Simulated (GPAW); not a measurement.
Computed results, one entry a study.

How ZnS (Wurtzite-2H) absorbs and reflects light. The structure is hexagonal, space group P6_3mc (No. 186). The conventional cell has a = 3.811 Å, b = 3.811 Å, c = 6.234 Å, α = 90.00°, β = 90.00°, γ = 120.00°. Nearest to Zn lie 4 S at 2.31 to 2.40 Å. Nearest to S lie 4 Zn at 2.31 to 2.40 Å. Farther neighbours and most contacts between anions are not listed. The calculation used DFT, PBE, plane-wave PAW (GPAW data sets), scalar-relativistic, RPA, optical limit (and 1 further level or step) in GPAW 26.7.0, with response mesh 12×12×6, line width 0.12 eV, local field cutoff 70 eV, cutoff 550 eV, RPA kernel in one of its runs. The electronic dielectric constant ε∞, mean over x, y and z (by symmetry where fewer were run) (RPA) is 5.51 and the main peak of Im epsilon, first axis is 5.28 eV. It took 2 runs, 10 min in all on 1 thread of Arm Neoverse V1, shared host (the runs of this entry). At this level (PBE, RPA) ZnS has a mean ε∞ = 5.51 and n = 2.36 at 1550 nm (E ∥ x), and Im ε peaks at 5.3 eV (E ∥ x). On the mesh the gap is 2.24 eV and the least direct gap 2.24 eV. The database entry behind the starting cell differs from later determinations by our own check (about 0.4 % short). In this version of GPAW the matrix elements of the optical limit are incomplete, which can lower ε − 1 by up to a tenth where first-row anions or d states rule, and shift it by more in d metals. Excitons and phonon-assisted transitions are missing; PBE gaps are as a rule too small, which pulls the onset down and ε∞ up. Distinct maxima of Im ε, read by a parabola through the highest points, lie at 5.28 eV (9.8), 5.82 eV (9.5), 6.43 eV (7.7) and 6.95 eV (7.4) for E ∥ x.

```
Zn S
1.0
     3.81100    0.00000    0.00000
    -1.90550    3.30042    0.00000
     0.00000    0.00000    6.23400
Zn S
2 2
Direct
  0.66667 0.33333 0.50000
  0.33333 0.66667 0.00000
  0.66667 0.33333 0.88500
  0.33333 0.66667 0.38500
```

GaP: optical spectrum from first principles. The structure is cubic, space group F-43m (No. 216). The conventional cell has a = 5.451 Å, b = 5.451 Å, c = 5.451 Å, α = 90.00°, β = 90.00°, γ = 90.00°. Ga has 4 P at 2.36 Å nearest. P has 4 Ga at 2.36 Å nearest. Farther neighbours are not listed. The calculation used DFT, PBE, plane-wave PAW (GPAW data sets), scalar-relativistic, RPA, optical limit in GPAW 26.7.0, with response mesh 11×11×11, line width 0.12 eV, local field cutoff 50 eV, cutoff 550 eV, RPA kernel. The electronic dielectric constant ε∞, mean over x, y and z (by symmetry where fewer were run) (RPA) is 9.73 and the main peak of Im epsilon, first axis is 4.47 eV. It took 1 run, 5.2 s in all on 1 thread of Arm Neoverse V1, shared host (the runs of this entry). At this level (PBE, RPA) GaP has ε∞ = 9.73 and n = 3.18 at 1550 nm, and Im ε peaks at 4.5 eV. Local fields change the static value along x from 10.66 to 9.73 (-9 %). Excitons and phonon-assisted transitions are missing; PBE gaps are as a rule too small, which pulls the onset down and ε∞ up. Distinct maxima of Im ε, read by a parabola through the highest points, lie at 2.87 eV (12), 4.47 eV (29) and 5.31 eV (18).

```xyz
2
Lattice="0.0000 2.7252 2.7252 2.7252 0.0000 2.7252 2.7252 2.7252 0.0000" Properties=species:S:1:pos:R:3 pbc="T T T"
Ga    0.0000    0.0000    0.0000
P     4.0879    4.0879    4.0879
```

[Machine, clock and banner lines and Python warnings are left out of the logs.]

[Logs are printed without paths, hosts, clocks, repeated set-up lines and the standing remarks that a program may print on its own settings, such as how far it seeks lower states.]

[Hosts, paths, dates, database ids (printed as entryN), source tags and the programs' standing remarks are cut or masked in the printed files.]
